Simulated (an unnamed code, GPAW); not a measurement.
**Optical response of a layer of VSeS (model structure)**

Aim: how much light one layer of VSeS (model structure) absorbs, and at which energies. The cell was made here by substitution or stacking, whether or not such a phase is known. The cell is first relaxed with the unnamed code.

Program: GPAW 26.7.0. Level of theory: DFT, revPBE, plane-wave PAW (GPAW data sets), scalar-relativistic, RPA, optical limit. Results are calculated unless marked as measured.

## 1. The starting structure

The cell holds 3 atoms: 1 Se, 1 V and 1 S. Cell: a = 3.300 Å, b = 3.300 Å, c = 29.972 Å, α = 90.0°, β = 90.0°, γ = 120.0°. All Ta replaced by V in a single layer of TaSeS. Vacuum lies along c. The height across the vacuum is the one that the program set for its solve, not the one typed.

## 2. Relaxation

The structure was built or cut out here, so it is relaxed before any spectrum is computed.

This step: DFT, revPBE, plane-wave PAW, default files, scalar-relativistic, relaxation (unnamed code).

Input file input.yaml:

```yaml
crystal:
  lattice:
    - [3.3003406427, 0.0, 0.0]
    - [-1.6501703213, 2.8581788377, 0.0]
    - [0.0, 0.0, 19.21013172]
  atoms:
    - { symbol: Se, position: [0.6666666667, 0.3333333333, 0.58031673] }
    - { symbol: V, position: [0.0, 0.0, 0.49490946], spin: 2.0 }
    - { symbol: S, position: [0.3333333333, 0.6666666667, 0.41968327] }
  periodic: [true, true, false]
magnetization:
  spin_polarized: true
kpoints:
  mp_grid: { grid: [8, 8, 1] }
scf:
  occupations: { method: fermi_dirac, width: 0.05 }
hamiltonian:
  xc: revpbe
output:
  forces: true
  stress: true
relax:
  f_tol: 0.02
  max_steps: 50
  cell: {}
```

The run is started by

```
> dft run input.yaml --threads 1 --pin off --max-ram 4096MiB --backend cpu --events-out ev --progress --plain --runs-dir out
```

Numbers of over 12 decimals in the logs are rounded to 6 here.

The program printed:

```text
Warning: crystal.periodic: the lattice vector that does not repeat stood 0.000° off the slab's normal, 19.210 Å along it as the deck builds it. The run solves the slab on a vector along the normal, 29.972 Å long, with every atom where it was (on the deck's vector they left 16.12 Å outside them, and the widest stretch free of ions among them is 1.64 Å). A fractional position that the run reports is one of the run's ce [...]
crystal.periodic: the lattice vector that does not repeat stood 0.000° off the slab's normal, 19.210 Å along it as the deck builds it. The run solves the slab on a vector along the normal, 29.972 Å long, with every atom where it was (on the deck's vector they left 16.12 Å outside them, and the widest stretch free of ions among them is 1.64 Å). A fractional position that the run reports is one of the run's cell, which [...]
Engine: dft, aarch64-unknown-linux-gnu
Pseudopotentials: kind: paw
Pseudopotential: Se, paw, valence charge 16, recommended cutoff 420 eV (normal), Se.paw
Pseudopotential: V, paw, valence charge 13, recommended cutoff 420 eV (normal), V.paw
Pseudopotential: S, paw, valence charge 6, recommended cutoff 420 eV (normal), S.paw
Functional definition: revPBE
  parameter kappa = 1.245
  parameter beta = 0.066725
  exchange = pbe_x(kappa = kappa, mu = beta*pi^2/3)
  correlation = pbe_c(beta = beta)
Crystal: 3 atoms, lattice volume = 282.721 Å³
Basis set: ecut = 420 eV, 5609 PW (Γ), exchange–correlation on 48×48×432 points (8 copies of the dense FFT grid, shifted against one another)
Bands: 23, of which v1, the nominal top of the filled ones, is band 18 counted from 1 (17 counted from 0)
Symmetry: 6 space group operations
Space group: P3m1 (ITA 156), of the structure as read, at distance tolerance 6.6e-5 Å
Magnetic group: BNS 156.49 (UNI 1279), of the structure as read, at distance tolerance 6.6e-5 Å
k-points: 10 of 64 (time reversal used)
Non-local potential: Se, projectors of the file, l = 0: 2, l = 1: 2, l = 2: 3, l = 3: 1
Non-local potential: V, projectors of the file, l = 0: 3, l = 1: 2, l = 2: 3, l = 3: 1
Non-local potential: S, projectors of the file, l = 0: 2, l = 1: 2, l = 2: 2
PAW form: soft (Blöchl's): semilocal exchange-correlation on the pseudo side does not see the compensation charge
PAW frozen core: Se, regenerated for the run's functional, and the local potential with it (the file was generated under x = pbe(κ = 0.804, μ = 0.219515), c = pbe(β = 0.066725))
PAW frozen core: V, regenerated for the run's functional, and the local potential with it (the file was generated under x = pbe(κ = 0.804, μ = 0.219515), c = pbe(β = 0.066725))
PAW frozen core: S, regenerated for the run's functional, and the local potential with it (the file was generated under x = pbe(κ = 0.804, μ = 0.219515), c = pbe(β = 0.066725))
PAW one-centre angular grid: Se, 590 points (default); XC on 64 Gauss nodes
PAW one-centre angular grid: V, 590 points (default); XC on 64 Gauss nodes
PAW one-centre angular grid: S, 110 points (default); XC on 64 Gauss nodes
Initial density: superposition of atomic densities (neutral atoms: chi_scale 0, normalization atom)
Starting moments: Σ|m| = 2 μB on 1 of 3 sites
Initial wavefunctions: pseudopotential atomic-orbital guess
Functional: x = revpbe(κ = 1.245, μ = 0.219515), c = pbe(β = 0.066725)
SCF iter   1: F=—  HF=-9296.279841 eV  |F-HF|=—  |Δ(HF+E_count)|=         —  Δρ=1.98e-2 (↑1.98e-2 ↓1.04e-2)  dr2=2.17e0  dr2_m=2.94e-1  M=1.062 μB ∫|m|=1.742 μB  β_m=0.30  ethr=3.10e-3  ⟨swp⟩=15.7  Hψ=3658  notcnv=0
Mixer restart at iter 1: flushing history
preconditioner: auto → Resta (q_TF=auto, 1.926 Å⁻¹)  ε∞=2.2  [insulator: Δε(μ)=0.264 eV  Ē_g=8.437 eV  σ=0.050 eV  W_gap=0.80  n_scr=18 (ndim 8)  ℏωp=9.1 eV  f_vac=0.764  D(μ)=0.70/eV (n_scr^D=6)  ε∞_Penn≈2.2  vacuum switching on, ρ_ref=5.2e-3 e/Å³]
spin=Collinear: Resta preconditioning applied to the charge; magnetization (m = ρ↑ − ρ↓) channel mixes plain (no charge-response kernel on spin).
SCF iter   2: F=—  HF=-9295.590818 eV  |F-HF|=—  |Δ(HF+E_count)|=   6.89e-1  Δρ=8.18e-3 (↑8.07e-3 ↓8.18e-3)  dr2=5.86e-1  dr2_m=1.09e-1  M=1.064 μB ∫|m|=1.784 μB  β_m=0.36  ethr=3.10e-3  ⟨swp⟩=3.4  Hψ=1030  notcnv=0  defer=9
SCF iter   3: F=—  HF=-9295.631911 eV  |F-HF|=—  |Δ(HF+E_count)|=   4.11e-2  Δρ=6.45e-3 (↑4.92e-3 ↓6.45e-3)  dr2=3.29e-1  dr2_m=5.59e-2  M=1.047 μB ∫|m|=1.752 μB  β_m=0.47  ethr=1.67e-3  ⟨swp⟩=3.4  Hψ=774  notcnv=0  defer=9
SCF iter   4: F=—  HF=-9295.810558 eV  |F-HF|=—  |Δ(HF+E_count)|=   1.79e-1  Δρ=4.57e-3 (↑4.57e-3 ↓3.43e-3)  dr2=3.07e-1  dr2_m=3.09e-2  M=0.998 μB ∫|m|=1.659 μB  β_m=0.44  ethr=9.39e-4  ⟨swp⟩=3.6  Hψ=938  notcnv=0  defer=9
SCF iter   5: F=—  HF=-9295.821282 eV  |F-HF|=—  |Δ(HF+E_count)|=   1.07e-2  Δρ=2.70e-3 (↑2.22e-3 ↓2.70e-3)  dr2=7.03e-3  dr2_m=1.47e-2  M=0.943 μB ∫|m|=1.581 μB  β_m=0.66  ethr=8.77e-4  ⟨swp⟩=2.5  Hψ=730  notcnv=0  defer=7
SCF iter   6: F=—  HF=-9295.870988 eV  |F-HF|=—  |Δ(HF+E_count)|=         —  Δρ=5.11e-3 (↑5.11e-3 ↓3.13e-3)  dr2=2.19e-2  dr2_m=4.35e-2  M=0.767 μB ∫|m|=1.180 μB  β_m=0.66  ethr=2.01e-5  ⟨swp⟩=3.5  Hψ=1153  notcnv=0  defer=7
SCF iter   7: F=—  HF=-9295.859031 eV  |F-HF|=—  |Δ(HF+E_count)|=   1.20e-2  Δρ=2.26e-3 (↑2.26e-3 ↓9.76e-4)  dr2=4.21e-2  dr2_m=3.09e-3  M=0.730 μB ∫|m|=1.069 μB  β_m=0.75  ethr=2.01e-5  ⟨swp⟩=2.5  Hψ=825  notcnv=0  defer=7
SCF iter   8: F=—  HF=-9295.871467 eV  |F-HF|=—  |Δ(HF+E_count)|=   1.24e-2  Δρ=9.65e-4 (↑9.65e-4 ↓9.30e-4)  dr2=1.08e-4  dr2_m=2.30e-3  M=0.715 μB ∫|m|=1.026 μB  β_m=0.88  ethr=2.01e-5  ⟨swp⟩=2.8  Hψ=976  notcnv=0  defer=7
SCF iter   9: F=—  HF=-9295.871482 eV  |F-HF|=—  |Δ(HF+E_count)|=   1.52e-5  Δρ=5.31e-5 (↑4.79e-5 ↓5.31e-5)  dr2=1.47e-5  dr2_m=4.19e-6  M=0.688 μB ∫|m|=0.960 μB  β_m=0.94  ethr=3.09e-7  ⟨swp⟩=3.9  Hψ=1163  notcnv=0  defer=5
SCF iter  10: F=—  HF=-9295.871491 eV  |F-HF|=—  |Δ(HF+E_count)|=   8.30e-6  Δρ=7.74e-5 (↑2.70e-5 ↓7.74e-5)  dr2=1.21e-5  dr2_m=6.27e-6  M=0.689 μB ∫|m|=0.961 μB  β_m=0.90  ethr=4.19e-8  ⟨swp⟩=3.0  Hψ=971  notcnv=0  defer=5
SCF iter  11: F=—  HF=-9295.871491 eV  |F-HF|=—  |Δ(HF+E_count)|=   4.02e-7  Δρ=2.13e-5 (↑1.34e-5 ↓2.13e-5)  dr2=4.93e-7  dr2_m=7.49e-7  M=0.687 μB ∫|m|=0.958 μB  β_m=0.85  ethr=3.45e-8  ⟨swp⟩=3.2  Hψ=968  notcnv=0  defer=5
SCF iter  12: F=—  HF=-9295.871491 eV  |F-HF|=—  |Δ(HF+E_count)|=   7.22e-8  Δρ=5.67e-6 (↑4.72e-6 ↓5.67e-6)  dr2=4.06e-8  dr2_m=6.73e-8  M=0.687 μB ∫|m|=0.957 μB  β_m=0.87  ethr=1.41e-9  ⟨swp⟩=3.6  Hψ=1041  notcnv=0  defer=5
[...]
SCF iter   2: F=—  HF=-9295.884916 eV  |F-HF|=—  |Δ(HF+E_count)|=   1.83e-4  Δρ=1.22e-4 (↑1.18e-4 ↓1.22e-4)  dr2=2.00e-5  dr2_m=3.31e-5  M=0.739 μB ∫|m|=1.018 μB  β_m=0.57  ethr=3.71e-7  ⟨swp⟩=3.2  Hψ=992  notcnv=0
SCF iter   3: F=—  HF=-9295.884942 eV  |F-HF|=—  |Δ(HF+E_count)|=   2.59e-5  Δρ=5.35e-5 (↑5.35e-5 ↓4.75e-5)  dr2=2.85e-6  dr2_m=6.00e-6  M=0.738 μB ∫|m|=1.017 μB  β_m=0.61  ethr=5.71e-8  ⟨swp⟩=3.9  Hψ=1012  notcnv=0
SCF iter   4: F=—  HF=-9295.884947 eV  |F-HF|=—  |Δ(HF+E_count)|=   4.90e-6  Δρ=1.76e-5 (↑1.64e-5 ↓1.76e-5)  dr2=2.06e-7  dr2_m=7.16e-7  M=0.738 μB ∫|m|=1.016 μB  β_m=0.78  ethr=8.16e-9  ⟨swp⟩=3.6  Hψ=1051  notcnv=0
SCF iter   5: F=—  HF=-9295.884947 eV  |F-HF|=—  |Δ(HF+E_count)|=   6.69e-7  Δρ=8.74e-6 (↑8.74e-6 ↓6.49e-6)  dr2=2.09e-7  dr2_m=1.31e-7  M=0.738 μB ∫|m|=1.015 μB  β_m=0.81  ethr=5.88e-10  ⟨swp⟩=3.0  Hψ=989  notcnv=0
SCF iter   6: F=-9295.884947 eV  HF=-9295.884947 eV  |F-HF|=1.97e-8  |Δ(HF+E_count)|=   2.76e-8  Δρ=1.50e-6 (↑1.50e-6 ↓1.20e-6)  dr2=3.69e-8  dr2_m=2.24e-9  M=0.738 μB ∫|m|=1.015 μB  ethr=5.88e-10  ⟨swp⟩=3.8  Hψ=2010  notcnv=0
SCF 3 converged in 6 iterations: F = -9295.884947 eV  dr2 = 3.69e-8
relax step   3: F+E_penalty+E_count = -9295.88494724 eV  Δ(F+E_penalty+E_count) = -1.476e-3 eV  max|allowed force component| = 6.218e-2 eV/Å  Δτ_max = 0.0078 Å  P = +0.037 N/m  Ω = 284.103 Å³  energy of the carried Pulay correction = -4.784e-5 eV  fix = [c, alpha, beta]  reactions: c +0.000 N/m  (6 SCF iters, dr2 threshold 3.00e-7 eV, accepted)
[...]
relax step   4: F+E_penalty+E_count = -9295.88509383 eV  Δ(F+E_penalty+E_count) = -1.466e-4 eV  max|allowed force component| = 5.274e-3 eV/Å  Δτ_max = 0.0026 Å  P = +0.035 N/m  Ω = 284.028 Å³  energy of the carried Pulay correction = -4.528e-5 eV  fix = [c, alpha, beta]  reactions: c +0.000 N/m  (6 SCF iters, dr2 threshold 2.42e-7 eV, accepted)
Initial wavefunctions: pseudopotential atomic-orbital guess (no wavefunctions were taken with the density)
iter 1 solved again at ethr=3.72e-7 eV; its pass at ethr=3.10e-3 eV (dr2=1.30e-4 eV) is discarded
SCF iter   1: F=—  HF=-9295.881551 eV  |F-HF|=—  |Δ(HF+E_count)|=         —  Δρ=5.05e-5 (↑5.05e-5 ↓4.99e-5)  dr2=1.45e-6  dr2_m=3.62e-9  M=0.741 μB ∫|m|=1.019 μB  β_m=0.65  ethr=3.72e-7  ⟨swp⟩=5.0  Hψ=5019  notcnv=0
preconditioner: auto → LDOS  [metal: Δε(μ)=0.067 eV  Ē_g=7.708 eV  σ=0.050 eV  W_gap=0.30  n_scr=14 (ndim 8)  ℏωp=9.1 eV  f_vac=0.773  D(μ)=1.07/eV (n_scr^D=6)]
spin=Collinear: LDOS preconditioning applied to the charge; magnetization (m = ρ↑ − ρ↓) channel mixes plain (no charge-response kernel on spin).
SCF iter   2: F=—  HF=-9295.884300 eV  |F-HF|=—  |Δ(HF+E_count)|=   2.75e-3  Δρ=1.78e-5 (↑1.78e-5 ↓1.76e-5)  dr2=1.29e-6  dr2_m=1.03e-9  M=0.741 μB ∫|m|=1.019 μB  β_m=0.41  ethr=4.14e-9  ⟨swp⟩=4.4  Hψ=1220  notcnv=0
SCF iter   3: F=—  HF=-9295.884334 eV  |F-HF|=—  |Δ(HF+E_count)|=   3.38e-5  Δρ=1.72e-5 (↑1.72e-5 ↓1.70e-5)  dr2=1.76e-7  dr2_m=1.10e-9  M=0.741 μB ∫|m|=1.019 μB  β_m=0.70  ethr=3.69e-9  ⟨swp⟩=2.0  Hψ=545  notcnv=0
SCF iter   4: F=—  HF=-9295.885067 eV  |F-HF|=—  |Δ(HF+E_count)|=   7.33e-4  Δρ=3.13e-6 (↑3.13e-6 ↓3.10e-6)  dr2=1.46e-8  dr2_m=4.19e-10  M=0.741 μB ∫|m|=1.019 μB  β_m=0.70  ethr=5.02e-10  ⟨swp⟩=4.0  Hψ=965  notcnv=0
SCF iter   5: F=—  HF=-9295.885127 eV  |F-HF|=—  |Δ(HF+E_count)|=   6.04e-5  Δρ=4.98e-7 (↑4.98e-7 ↓4.51e-7)  dr2=8.61e-9  dr2_m=2.30e-10  M=0.741 μB ∫|m|=1.019 μB  β_m=0.71  ethr=4.17e-11  ⟨swp⟩=3.9  Hψ=952  notcnv=0
SCF iter   6: F=—  HF=-9295.885129 eV  |F-HF|=—  |Δ(HF+E_count)|=   1.41e-6  Δρ=2.30e-7 (↑2.30e-7 ↓1.75e-7)  dr2=1.80e-9  dr2_m=6.50e-11  M=0.741 μB ∫|m|=1.019 μB  β_m=0.71  ethr=2.46e-11  ⟨swp⟩=2.2  Hψ=582  notcnv=0
SCF iter   7: F=—  HF=-9295.885129 eV  |F-HF|=—  |Δ(HF+E_count)|=   2.96e-7  Δρ=8.99e-8 (↑7.09e-8 ↓8.99e-8)  dr2=1.09e-10  dr2_m=1.41e-11  M=0.741 μB ∫|m|=1.019 μB  β_m=0.82  ethr=5.15e-12  ⟨swp⟩=3.0  Hψ=693  notcnv=0
SCF iter   8: F=—  HF=-9295.885141 eV  |F-HF|=—  |Δ(HF+E_count)|=   1.21e-5  Δρ=1.16e-7 (↑1.16e-7 ↓8.46e-8)  dr2=9.59e-10  dr2_m=2.57e-12  M=0.741 μB ∫|m|=1.019 μB  β_m=0.82  ethr=1.00e-12  ⟨swp⟩=6.2  Hψ=1440  notcnv=0
SCF iter   9: F=—  HF=-9295.885141 eV  |F-HF|=—  |Δ(HF+E_count)|=   1.22e-9  Δρ=9.52e-8 (↑9.52e-8 ↓7.13e-8)  dr2=6.80e-10  dr2_m=1.70e-12  M=0.741 μB ∫|m|=1.019 μB  β_m=0.91  ethr=1.00e-12  ⟨swp⟩=1.6  Hψ=514  notcnv=0
SCF iter  10: F=—  HF=-9295.885141 eV  |F-HF|=—  |Δ(HF+E_count)|=   3.08e-9  Δρ=3.17e-8 (↑3.17e-8 ↓2.66e-8)  dr2=4.60e-11  dr2_m=2.35e-13  M=0.741 μB ∫|m|=1.019 μB  β_m=0.80  ethr=1.00e-12  ⟨swp⟩=2.8  Hψ=695  notcnv=0
SCF iter  11: F=-9295.885141 eV  HF=-9295.885141 eV  |F-HF|=2.55e-9  |Δ(HF+E_count)|=   1.72e-9  Δρ=1.14e-8 (↑1.14e-8 ↓6.20e-9)  dr2=2.12e-12  dr2_m=4.81e-14  M=0.741 μB ∫|m|=1.019 μB  ethr=1.00e-12  ⟨swp⟩=7.1  Hψ=2433  notcnv=0
SCF 5 converged in 11 iterations: F = -9295.885141 eV  dr2 = 2.12e-12
relax step   5: F+E_penalty+E_count = -9295.88514104 eV  Δ(F+E_penalty+E_count) = -4.721e-5 eV  max|allowed force component| = 5.238e-3 eV/Å  Δτ_max = 0.0000 Å  P = +0.035 N/m  Ω = 284.028 Å³  fix = [c, alpha, beta]  reactions: c +0.000 N/m  stress off target by 3.50e-2 N/m on what of the cell is left free  SCF on the basis re-selected at this cell (its energy is not comparable with the rows above)  (11 SCF iters)
basis re-selected at this cell: Δ(F+E_penalty+E_count) = -4.721e-5 eV, ΔP = +0.000 N/m vs the last step (what re-selecting the basis moved, of the pressure what is left beyond the Pulay correction that the steps carried, after the strain that the cell walked since its last selection, with what the two solves' SCF thresholds leave and, on support functions, any second-order correction that the steps lacked; it is no m [...]
SCF converged after 11 iterations
Magnetization: 0.7406 μB (17.8703 up, 17.1297 down)
Absolute magnetization: 1.0154 μB (∫|ρ↑−ρ↓|, with the PAW one-centre terms)
Spin contamination: 0.0346 ħ² per cell (⟨S²⟩ above its minimum at these occupations)
Per-site moments (μB) at R_I (Å): [(-0.066195, 1.038746), (0.701486, 0.974250), (-0.023038, 0.974250)]
Free energy (F): -9295.885141 eV
Harris-Foulkes:  -9295.885141 eV  (|F-HF|=2.55e-9)
Internal energy: -9295.876467 eV  (E = F + TS)
E sigma→0 (E₀):  -9295.880804 eV
Entropy (-TS):   -0.008675 eV (-2.892 meV/atom)
Fermi energy:    -5.110950 eV
--- Per-component energies (eV) ---
  E_band       = -1108.573618
  E_kinetic    = 559.424067
  E_local      = -74632.596349  (includes V_loc(G=0)·N_el)
  E_nonlocal   = -615.712053
  E_hartree    = 36955.650200
  E_xc         = -331.788780
  E_vxc        = -350.249464  (∫ρ·V_xc dr)
  E_paw        = -3632.988217  (= ΣΔE_a)
  E_vpaw       = 19.260169  (= ΣTr[D̂ρ^β])
  E_aug_tail   = -0.000306  (compensation charges beyond the density's cutoff)
  E_ewald      = 32402.397249
  E_core_change = -0.262277  (= ΣΔE_core)
  E_smearing   = -0.008675  (= −TS)
  E_closure    = -0.000000  (closes the sum)
  Σ components = -9295.885141   (vs F -9295.885141, Δ=0.00e0)
--- Forces (eV/Å), atoms counted from 1 ---
  atom   1  Se    -0.00000000    -0.00000000     0.00523770
  atom   2  V     -0.00000000     0.00000000    -0.00412369
  atom   3  S      0.00000000    -0.00000000    -0.00111423
  max |Σ_I F_I| component: 2.18e-7 eV/Å
--- 2D stress c σ (N/m, compression-positive) ---
        0.035005       0.000000       0.000000
        0.000000       0.035005       0.000000
        0.000000       0.000000       0.000000
  P = ½ c Tr σ = 0.0350 N/m
--- Relaxed structure (4 steps of the walk, 4 accepted, 1 SCFs on fresh bases) ---
  F+E_penalty+E_count = -9295.88514104 eV   max|allowed force component| = 5.238e-3 eV/Å   (the final SCF, on the basis selected at the relaxed cell)
  cell:  # Å, volume = 284.0284 Å³
    - [3.307964, -2.893424706935086e-11, 0]
    - [-1.653982, 2.864781, 0]
    - [0, 0, 29.971580]
  atoms:
    - { symbol: Se, position: [0.666667, 0.333333, 0.371345] }
    - { symbol: V, position: [0, 0, 0.316585] }
    - { symbol: S, position: [0.333333, 0.666667, 0.270225] }
```

Wall time 86 s (1 thread of Arm Neoverse V1, shared host); peak memory 0.54 GiB.

With the open boundary the program solves in a cell lengthened to 30.0 Å along the normal; volumes below are of that cell.

The steps of the relaxation:

| step | energy less that of the first step (eV) | largest force component (eV/Å) | volume (Å³) |
| --- | --- | --- | --- |
| 1 | 0.0000 | 0.5175 | 282.72 |
| 2 | -0.0120 | 0.1993 | 284.97 |
| 3 | -0.0135 | 0.0622 | 284.10 |
| 4 | -0.0136 | 0.0053 | 284.03 |
| 5* | -0.0137 | 0.0052 | 284.03 |

Relaxation steps marked * repeat the geometry before them on a plane-wave basis chosen anew for their cell, so energy and pressure can jump there.

Forces are held to the 6 operations that the run works with; a distortion that breaks them can't arise in this run.

| cell as run | before | after | change |
| --- | --- | --- | --- |
| a (Å) | 3.300 | 3.308 | +0.2 % |
| b (Å) | 3.300 | 3.308 | +0.2 % |

The atoms that moved most (Å, along periodic axes as changes of fractional coordinates times the final cell, across vacuum about the mean position):

| atom | dx | dy | dz | length |
| --- | --- | --- | --- | --- |
| S3 | 0.000 | 0.000 | 0.037 | 0.037 |
| V2 | 0.000 | 0.000 | -0.019 | 0.019 |
| Se1 | 0.000 | 0.000 | -0.018 | 0.018 |

The relaxed structure:

```
Se V S
1.0
     3.30796    0.00000    0.00000
    -1.65398    2.86478    0.00000
     0.00000    0.00000   29.97158
Se V S
1 1 1
Direct
  0.66667 0.33333 0.37134
  0.00000 0.00000 0.31658
  0.33333 0.66667 0.27023
```

The relaxation ends with a largest force component of 0.0052 eV/Å.

(Part 1 of 2 ends here.)

[Machine, clock and banner lines and Python warnings are left out of the logs.]

[Logs are printed without paths, hosts, clocks, repeated set-up lines and the standing remarks that a program may print on its own settings, such as how far it seeks lower states.]

[Hosts, paths, dates, database ids (printed as entryN), source tags and the programs' standing remarks are cut or masked in the printed files.]
